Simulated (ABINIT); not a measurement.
# Ga2O3 (R-3c): changed settings of a GW run in ABINIT

A base run on Ga2O3 (R-3c), then changed inputs.

Main program and level: ABINIT 10.8.3; PBE and many-body steps on it, plane waves.

### 1. Starting point

Symmetry: R-3c, No. 167, trigonal system. Conventional cell: a = 4.997 Å, b = 4.997 Å, c = 13.451 Å, α = 90.00°, β = 90.00°, γ = 120.00°. Nearest to Ga lie 6 O at 1.93 to 2.08 Å. O has 4 Ga at 1.93 to 2.08 Å nearest. Farther neighbours and most contacts between anions are not listed.

The cell and positions are those that the Materials Project relaxed with its own functionals (PBE, PBE+U or r2SCAN), kept fixed. This is not the form that Ga2O3 usually takes at ambient conditions.

### 2. Screening, 4×4×4 mesh, 136 bands, screening to 108.8 eV

This step: ABINIT 10.8.3; RPA screening on PBE, plane waves, norm-conserving pseudopotentials.

The RPA dielectric matrix is built and inverted for each q.

run.abi

```
acell 3*1.0 Angstrom
rprim 
  2.498699193881 1.442624652211 4.483549768500
  -2.498699193881 1.442624652211 4.483549768500
  0.000000000000 -2.885249304422 4.483549768500
ntypat 2
znucl 31 8
natom 10
typat 1 1 1 1 2 2 2 2 2 2
xred 
  0.855585580000 0.855585580000 0.855585580000
  0.644414420000 0.644414420000 0.644414420000
  0.144414420000 0.144414420000 0.144414420000
  0.355585580000 0.355585580000 0.355585580000
  0.750000000000 0.446832820000 0.053167180000
  0.446832820000 0.053167180000 0.750000000000
  0.053167180000 0.750000000000 0.446832820000
  0.250000000000 0.553167180000 0.946832820000
  0.946832820000 0.250000000000 0.553167180000
  0.553167180000 0.946832820000 0.250000000000
pp_dirpath "pseudos"
pseudos "Ga.upf, O.upf"
ecut 36
ngkpt 4 4 4
nshiftk 1
shiftk 0 0 0
kptopt 1
chksymbreak 0
istwfk *1
occopt 1
irdwfk 1
optdriver 3
nband 136
ecuteps 4
inclvkb 2
awtr 1
symchi 1
indata_prefix "in"
outdata_prefix "out"
tmpdata_prefix "tmp"
```

Run with:

```
$ OMP_NUM_THREADS=1 mpirun -n 16 abinit run.abi > log
```

The log of the run:

```text
.Version 10.8.3 of ABINIT. v10.8.2 released Aug 2026.

 Symmetries : space group R-3 c (#167); Bravais hR (rhombohedral)
[... echo of the input left out ...]
== DATASET  1 ==================================================================
-   mpi_nproc: 16, omp_nthreads: 1 (-1 if OMP is not activated)

--- !DatasetInfo
iteration_state: {dtset: 1, }
dimensions: {natom: 10, nkpt: 13, mband: 136, nsppol: 1, nspinor: 1, nspden: 1, mpw: 6773, }
cutoff_energies: {ecut:  36.0, pawecutdg:  -1.0, }
electrons: {nelect:   8.80000000E+01, charge:   0.00000000E+00, occopt:   1.00000000E+00, tsmear:   1.00000000E-02, }

 SCREENING: Calculation of the susceptibility and dielectric matrices

 Based on a program developped by R.W. Godby, V. Olevano, G. Onida, and L. Reining.
 Incorporated in ABINIT by V. Olevano, G.-M. Rignanese, and M. Torrent.
.Using double precision arithmetic ; gwpc =  8

[... cell and pseudopotentials left out ...]
--------------------------------------------------------------------------------

 ==== K-mesh for the wavefunctions ====
 Number of points in the irreducible wedge :    13
[... list of points left out ...]
 Together with 12 symmetry operations and time-reversal symmetry
 yields    64 points in the full Brillouin Zone.

 ==== Q-mesh for the screening function ====
 Number of points in the irreducible wedge :    13
[... list of points left out ...]
 Together with 12 symmetry operations and time-reversal symmetry
 yields    64 points in the full Brillouin Zone.

 setmesh: FFT mesh size selected  =    40x   40x   40
          total number of points  =        64000

 vcoul_init : cutoff-mode = AUXILIARY_FUNCTION
 q-points for optical limit:   1
     1)      0.000010    0.000020    0.000030

- screening: taking advantage of time-reversal symmetry
- Maximum band index for partially occupied states nbvw = 44
- Remaining bands to be divided among processors   nbcw = 92
- Number of bands treated by each node ~5

 Number of electrons calculated from density =   88.0000; Expected =   88.0000
 average of density, n =  0.134476
 r_s =    1.2108
 omega_plasma =   35.3735 [eV]

 calculating chi0 at frequencies [eV] :
  1    0.000000E+00    0.000000E+00
  2    0.000000E+00    3.537353E+01

--------------------------------------------------------------------------------
  q-point number  1        q = ( 0.000000, 0.000000, 0.000000) [r.l.u.]
--------------------------------------------------------------------------------
[... chi0 elements left out ...]
 For q-point:  0.000010 0.000020 0.000030
  dielectric constant =   4.2102
  dielectric constant without local fields =   4.3921

  Average fulfillment of the sum rule on Im[epsilon] for q-point    1 :     38.67  [%]
[... wings left out ...]
  q-point number  2        q = ( 0.250000, 0.000000, 0.000000) [r.l.u.]
--------------------------------------------------------------------------------
[... chi0 elements left out ...]
  Average fulfillment of the sum rule on Im[epsilon] for q-point    2 :     48.43  [%]

 [... 11 further q-points ...]
```

The job ended after 9.9 min (16 MPI ranks of Arm Neoverse N1, shared host; peak memory 13 GiB).

This step gave:

```
ε∞ with local fields, on this mesh, along the program's q direction : 4.210
the same without local fields                                       : 4.392
plasma frequency                                                    : 35.37 eV
plane waves in the screening matrix                                 : 265
```

Local fields lower ε∞ by 4 %.

### 3. Base

The self-energy is evaluated for the states that the input lists, and the levels follow from it, in one-shot runs by the linearised quasiparticle equation.

This step: G0W0 on PBE, plane waves, norm-conserving pseudopotentials.

Changes to run.abi since step 2:

```diff
@@ -31,8 +31,17 @@
 irdwfk 1
-optdriver 3
+optdriver 4
 nband 136
+gwcalctyp 0
+ecutsigx 36
+symsigma 1
+nkptgw 2
+kptgw 
+  0.2500000000 0.0000000000 0.0000000000
+  0.0000000000 0.0000000000 0.0000000000
+bdgw 
+  43 46
+  43 46
 ecuteps 4
-inclvkb 2
-awtr 1
-symchi 1
+irdscr 1
+ppmodel 1
 indata_prefix "in"
```

The log of the run:

```text
.Version 10.8.3 of ABINIT. v10.8.2 released Aug 2026.

 Symmetries : space group R-3 c (#167); Bravais hR (rhombohedral)
[... echo of the input left out ...]
== DATASET  1 ==================================================================
-   mpi_nproc: 16, omp_nthreads: 1 (-1 if OMP is not activated)

--- !DatasetInfo
iteration_state: {dtset: 1, }
dimensions: {natom: 10, nkpt: 13, mband: 136, nsppol: 1, nspinor: 1, nspden: 1, mpw: 6773, }
cutoff_energies: {ecut:  36.0, pawecutdg:  -1.0, }
electrons: {nelect:   8.80000000E+01, charge:   0.00000000E+00, occopt:   1.00000000E+00, tsmear:   1.00000000E-02, }

 SIGMA: Calculation of the GW corrections

 Based on a program developped by R.W. Godby, V. Olevano, G. Onida, and L. Reining.
 Incorporated in ABINIT by V. Olevano, G.-M. Rignanese, and M. Torrent.
.Using double precision arithmetic ; gwpc =  8

[... cell and pseudopotentials left out ...]
--------------------------------------------------------------------------------

 ==== K-mesh for the wavefunctions ====
 Number of points in the irreducible wedge :    13
[... list of points left out ...]
 Together with 12 symmetry operations and time-reversal symmetry
 yields    64 points in the full Brillouin Zone.

 ==== Q-mesh for screening function ====
 Number of points in the irreducible wedge :    13
[... list of points left out ...]
 Together with 12 symmetry operations and time-reversal symmetry
 yields    64 points in the full Brillouin Zone.

 vcoul_init : cutoff-mode = AUXILIARY_FUNCTION
 q-points for optical limit:   1
     1)      0.000010    0.000020    0.000030
 setmesh: FFT mesh size selected  =    60x   60x   60
          total number of points  =       216000

 Number of electrons calculated from density =   88.0000; Expected =   88.0000
 average of density, n =  0.134476
 r_s =    1.2108
 omega_plasma =   35.3735 [eV]

 === KS Band Gaps ===
  >>>> For spin  1
   Minimum direct gap =   3.0683 [eV], located at k-point      :   0.0000  0.0000  0.0000
   Fundamental gap    =   2.8600 [eV], Top of valence bands at :   0.2500  0.0000  0.0000
                                       Bottom of conduction at :   0.0000  0.0000  0.0000
 SIGMA fundamental parameters:
 PLASMON POLE MODEL  1
 number of plane-waves for SigmaX                 6773
 number of plane-waves for SigmaC and W            265
 number of plane-waves for wavefunctions          6773
 number of bands                                   136
 number of independent spin polarizations            1
 number of spinorial components                      1
 number of k-points in IBZ                          13
 number of q-points in IBZ                          13
 number of symmetry operations                      12
 number of k-points in BZ                           64
 number of q-points in BZ                           64
 number of frequencies for dSigma/dE                 9
 frequency step for dSigma/dE [eV]                0.25
 number of omega for Sigma on real axis              0
 max omega for Sigma on real axis  [eV]           0.00
 zcut for avoiding poles [eV]                     0.10

 EPSILON^-1 parameters (SCR file):
 dimension of the eps^-1 matrix on file            265
 dimension of the eps^-1 matrix used               265
 number of plane-waves for wavefunctions          6773
 number of bands                                   136
 number of q-points in IBZ                          13
 number of frequencies                               2
 number of real frequencies                          1
 number of imag frequencies                          1

 matrix elements of self-energy operator (all in [eV])

 Perturbative Calculation

--- !SelfEnergy_ee
iteration_state: {dtset: 1, }
kpoint     : [   0.250,    0.000,    0.000, ]
spin       : 1
KS_gap     :    4.421
QP_gap     :    5.646
Delta_QP_KS:    1.226
data: !SigmaeeData |
     Band     E0 <VxcDFT>   SigX SigC(E0)      Z dSigC/dE  Sig(E)    E-E0       E
       43   4.197 -20.450 -25.584   4.948   0.801  -0.249 -20.599  -0.149   4.048
       44   4.345 -20.698 -25.756   4.955   0.801  -0.248 -20.780  -0.082   4.263
       45   8.766 -17.110 -12.964  -2.774   0.834  -0.199 -15.966   1.144   9.909
       46  10.887 -16.487 -11.336  -3.454   0.836  -0.196 -15.068   1.420  12.306

--- !SelfEnergy_ee
iteration_state: {dtset: 1, }
kpoint     : [   0.000,    0.000,    0.000, ]
spin       : 1
KS_gap     :    3.068
QP_gap     :    4.026
Delta_QP_KS:    0.958
data: !SigmaeeData |
     Band     E0 <VxcDFT>   SigX SigC(E0)      Z dSigC/dE  Sig(E)    E-E0       E
       43   4.137 -20.430 -25.534   4.902   0.801  -0.249 -20.592  -0.162   3.974
       44   4.137 -20.430 -25.534   4.902   0.801  -0.249 -20.592  -0.162   3.974
       45   7.205 -15.665 -11.708  -3.013   0.843  -0.186 -14.869   0.796   8.001
       46  11.055 -16.831 -11.575  -3.461   0.834  -0.199 -15.335   1.497  12.552

== END DATASET(S) ==============================================================
================================================================================

 -outvars: echo values of variables after computation  --------
           etotal      0.0000000000E+00
            nband         136
             nkpt          13
          spgroup         167
 [... the other variables as echoed above ...]

 Calculation completed.
```

It took 26 s on 16 MPI ranks; peak memory 5.8 GiB; 6.8 min of CPU time.

Numbers from this step:

* G0W0 gap on the points computed: 3.738 eV
* starting gap on the mesh: 2.860 eV
* k of the valence top: 0.25, 0, 0
* k of the conduction bottom: 0, 0, 0
* Z at the valence top: 0.801
* Z at the conduction bottom: 0.843
* least direct G0W0 gap on the computed points: 4.027 eV

The gap on the mesh goes from 2.86 eV to 3.74 eV, a correction of +0.88 eV.

### 4. No symmetry in the self-energy

Changes to run.abi since step 3:

```diff
@@ -35,3 +35,3 @@
 ecutsigx 36
-symsigma 1
+symsigma 0
 nkptgw 2
```

The log of the run:

```text
.Version 10.8.3 of ABINIT. v10.8.2 released Aug 2026.

 Symmetries : space group R-3 c (#167); Bravais hR (rhombohedral)
[... echo of the input left out ...]
== DATASET  1 ==================================================================
-   mpi_nproc: 16, omp_nthreads: 1 (-1 if OMP is not activated)

--- !DatasetInfo
iteration_state: {dtset: 1, }
dimensions: {natom: 10, nkpt: 13, mband: 136, nsppol: 1, nspinor: 1, nspden: 1, mpw: 6773, }
cutoff_energies: {ecut:  36.0, pawecutdg:  -1.0, }
electrons: {nelect:   8.80000000E+01, charge:   0.00000000E+00, occopt:   1.00000000E+00, tsmear:   1.00000000E-02, }

 SIGMA: Calculation of the GW corrections

 Based on a program developped by R.W. Godby, V. Olevano, G. Onida, and L. Reining.
 Incorporated in ABINIT by V. Olevano, G.-M. Rignanese, and M. Torrent.
.Using double precision arithmetic ; gwpc =  8

[... cell and pseudopotentials left out ...]
--------------------------------------------------------------------------------

 ==== K-mesh for the wavefunctions ====
 Number of points in the irreducible wedge :    13
[... list of points left out ...]
 Together with 12 symmetry operations and time-reversal symmetry
 yields    64 points in the full Brillouin Zone.

 ==== Q-mesh for screening function ====
 Number of points in the irreducible wedge :    13
[... list of points left out ...]
 Together with 12 symmetry operations and time-reversal symmetry
 yields    64 points in the full Brillouin Zone.

 vcoul_init : cutoff-mode = AUXILIARY_FUNCTION
 q-points for optical limit:   1
     1)      0.000010    0.000020    0.000030
 setmesh: FFT mesh size selected  =    60x   60x   60
          total number of points  =       216000

 Number of electrons calculated from density =   88.0000; Expected =   88.0000
[...]
number of omega for Sigma on real axis              0
 max omega for Sigma on real axis  [eV]           0.00
 zcut for avoiding poles [eV]                     0.10

 EPSILON^-1 parameters (SCR file):
 dimension of the eps^-1 matrix on file            265
 dimension of the eps^-1 matrix used               265
 number of plane-waves for wavefunctions          6773
 number of bands                                   136
 number of q-points in IBZ                          13
 number of frequencies                               2
 number of real frequencies                          1
 number of imag frequencies                          1

 matrix elements of self-energy operator (all in [eV])

 Perturbative Calculation

--- !SelfEnergy_ee
iteration_state: {dtset: 1, }
kpoint     : [   0.250,    0.000,    0.000, ]
spin       : 1
KS_gap     :    4.421
QP_gap     :    5.646
Delta_QP_KS:    1.225
data: !SigmaeeData |
     Band     E0 <VxcDFT>   SigX SigC(E0)      Z dSigC/dE  Sig(E)    E-E0       E
       43   4.197 -20.450 -25.584   4.948   0.801  -0.249 -20.599  -0.149   4.048
       44   4.345 -20.698 -25.756   4.955   0.801  -0.248 -20.780  -0.082   4.263
       45   8.766 -17.110 -12.964  -2.775   0.834  -0.199 -15.966   1.143   9.909
[...]
--- !SelfEnergy_ee
iteration_state: {dtset: 1, }
kpoint     : [   0.000,    0.000,    0.000, ]
spin       : 1
KS_gap     :    3.068
QP_gap     :    4.026
Delta_QP_KS:    0.958
data: !SigmaeeData |
     Band     E0 <VxcDFT>   SigX SigC(E0)      Z dSigC/dE  Sig(E)    E-E0       E
[...]
45   7.205 -15.665 -11.708  -3.013   0.843  -0.186 -14.869   0.796   8.001
       46  11.055 -16.831 -11.575  -3.461   0.834  -0.199 -15.335   1.497  12.552

== END DATASET(S) ==============================================================
================================================================================

 -outvars: echo values of variables after computation  --------
           etotal      0.0000000000E+00
            nband         136
             nkpt          13
          spgroup         167
 [... the other variables as echoed above ...]

 Calculation completed.
```

Elapsed: 54 s, on 16 MPI ranks; peak memory 6 GiB.

This step gave:

| Property | Result |
| --- | --- |
| G0W0 gap on the points computed | 3.738 eV |
| starting gap on the mesh | 2.860 eV |
| k of the valence top | 0.25, 0, 0 |
| k of the conduction bottom | 0, 0, 0 |
| Z at the valence top | 0.801 |
| Z at the conduction bottom | 0.843 |
| least direct G0W0 gap on the computed points | 4.027 eV |

Against G0W0 in ABINIT (4×4×4 mesh, 136 bands, screening to 108.8 eV, Godby-Needs plasmon pole), the gap moves by +0.000 eV.

### 5. Scissors in G

Changes to run.abi since step 4:

```diff
@@ -35,3 +35,3 @@
 ecutsigx 36
-symsigma 0
+symsigma 1
 nkptgw 2
@@ -46,2 +46,3 @@
 ppmodel 1
+mbpt_sciss 0.5 eV
 indata_prefix "in"
```

The log of the run:

```text
.Version 10.8.3 of ABINIT. v10.8.2 released Aug 2026.

 Symmetries : space group R-3 c (#167); Bravais hR (rhombohedral)
[... echo of the input left out ...]
== DATASET  1 ==================================================================
-   mpi_nproc: 16, omp_nthreads: 1 (-1 if OMP is not activated)

--- !DatasetInfo
iteration_state: {dtset: 1, }
dimensions: {natom: 10, nkpt: 13, mband: 136, nsppol: 1, nspinor: 1, nspden: 1, mpw: 6773, }
cutoff_energies: {ecut:  36.0, pawecutdg:  -1.0, }
electrons: {nelect:   8.80000000E+01, charge:   0.00000000E+00, occopt:   1.00000000E+00, tsmear:   1.00000000E-02, }

 SIGMA: Calculation of the GW corrections

 Based on a program developped by R.W. Godby, V. Olevano, G. Onida, and L. Reining.
 Incorporated in ABINIT by V. Olevano, G.-M. Rignanese, and M. Torrent.
.Using double precision arithmetic ; gwpc =  8

[... cell and pseudopotentials left out ...]
--------------------------------------------------------------------------------

 ==== K-mesh for the wavefunctions ====
 Number of points in the irreducible wedge :    13
[... list of points left out ...]
 Together with 12 symmetry operations and time-reversal symmetry
 yields    64 points in the full Brillouin Zone.

 ==== Q-mesh for screening function ====
 Number of points in the irreducible wedge :    13
[... list of points left out ...]
 Together with 12 symmetry operations and time-reversal symmetry
 yields    64 points in the full Brillouin Zone.

 vcoul_init : cutoff-mode = AUXILIARY_FUNCTION
 q-points for optical limit:   1
     1)      0.000010    0.000020    0.000030
 setmesh: FFT mesh size selected  =    60x   60x   60
          total number of points  =       216000

 Number of electrons calculated from density =   88.0000; Expected =   88.0000
[...]
max omega for Sigma on real axis  [eV]           0.00
 zcut for avoiding poles [eV]                     0.10
 scissor energy [eV]                              0.50

 EPSILON^-1 parameters (SCR file):
 dimension of the eps^-1 matrix on file            265
 dimension of the eps^-1 matrix used               265
 number of plane-waves for wavefunctions          6773
 number of bands                                   136
 number of q-points in IBZ                          13
 number of frequencies                               2
 number of real frequencies                          1
 number of imag frequencies                          1

 matrix elements of self-energy operator (all in [eV])

 Perturbative Calculation

--- !SelfEnergy_ee
iteration_state: {dtset: 1, }
kpoint     : [   0.250,    0.000,    0.000, ]
spin       : 1
KS_gap     :    4.421
QP_gap     :    5.695
Delta_QP_KS:    1.274
data: !SigmaeeData |
     Band     E0 <VxcDFT>   SigX SigC(E0)      Z dSigC/dE  Sig(E)    E-E0       E
       43   4.197 -20.450 -25.584   4.965   0.801  -0.248 -20.585  -0.136   4.061
       44   4.345 -20.698 -25.756   4.973   0.801  -0.248 -20.767  -0.068   4.277
       45   8.766 -17.110 -12.964  -2.801   0.835  -0.198 -15.904   1.206   9.971
[...]
--- !SelfEnergy_ee
iteration_state: {dtset: 1, }
kpoint     : [   0.000,    0.000,    0.000, ]
spin       : 1
KS_gap     :    3.068
QP_gap     :    4.073
Delta_QP_KS:    1.004
data: !SigmaeeData |
     Band     E0 <VxcDFT>   SigX SigC(E0)      Z dSigC/dE  Sig(E)    E-E0       E
[...]
45   7.205 -15.665 -11.708  -3.035   0.844  -0.185 -14.809   0.856   8.061
       46  11.055 -16.831 -11.575  -3.482   0.834  -0.198 -15.268   1.563  12.618

== END DATASET(S) ==============================================================
================================================================================

 -outvars: echo values of variables after computation  --------
           etotal      0.0000000000E+00
            nband         136
             nkpt          13
          spgroup         167
 [... the other variables as echoed above ...]

 Calculation completed.
```

Elapsed: 25 s, on 16 MPI ranks; peak memory 6 GiB.

This step gave:

```yaml
g0w0_gap_on_the_points_computed: 3.784 eV
starting_gap_on_the_mesh: 2.860 eV
k_of_the_valence_top: 0.25, 0, 0
k_of_the_conduction_bottom: 0, 0, 0
z_at_the_valence_top: 0.801
z_at_the_conduction_bottom: 0.844
least_direct_g0w0_gap_on_the_computed_points: 4.073 eV
```

(Part 1 of 2 ends here.)

[Paths, hosts, dates, memory and timing lines, banners, echoed tables and standing remarks are left out of the program output.]

[Logs are printed without paths, hosts, clocks, repeated set-up lines and the standing remarks that a program may print on its own settings, such as how far it seeks lower states.]

[Runs of the session that timed out or met a known fault of the program may be left out.]

[Hosts, paths, dates, database ids (printed as entryN), source tags and the programs' standing remarks are cut or masked in the printed files.]

[G0W0 gaps are taken among the corrected bands and points alone; a level outside them can change the order at an edge.]

[Where the unnamed code stands beside ABINIT at settings called matched, ABINIT's density can come from a denser mesh and the files from another edition; pairs whose starting gaps differed by over 0.03 eV were left out, so agreement reads better than it is.]
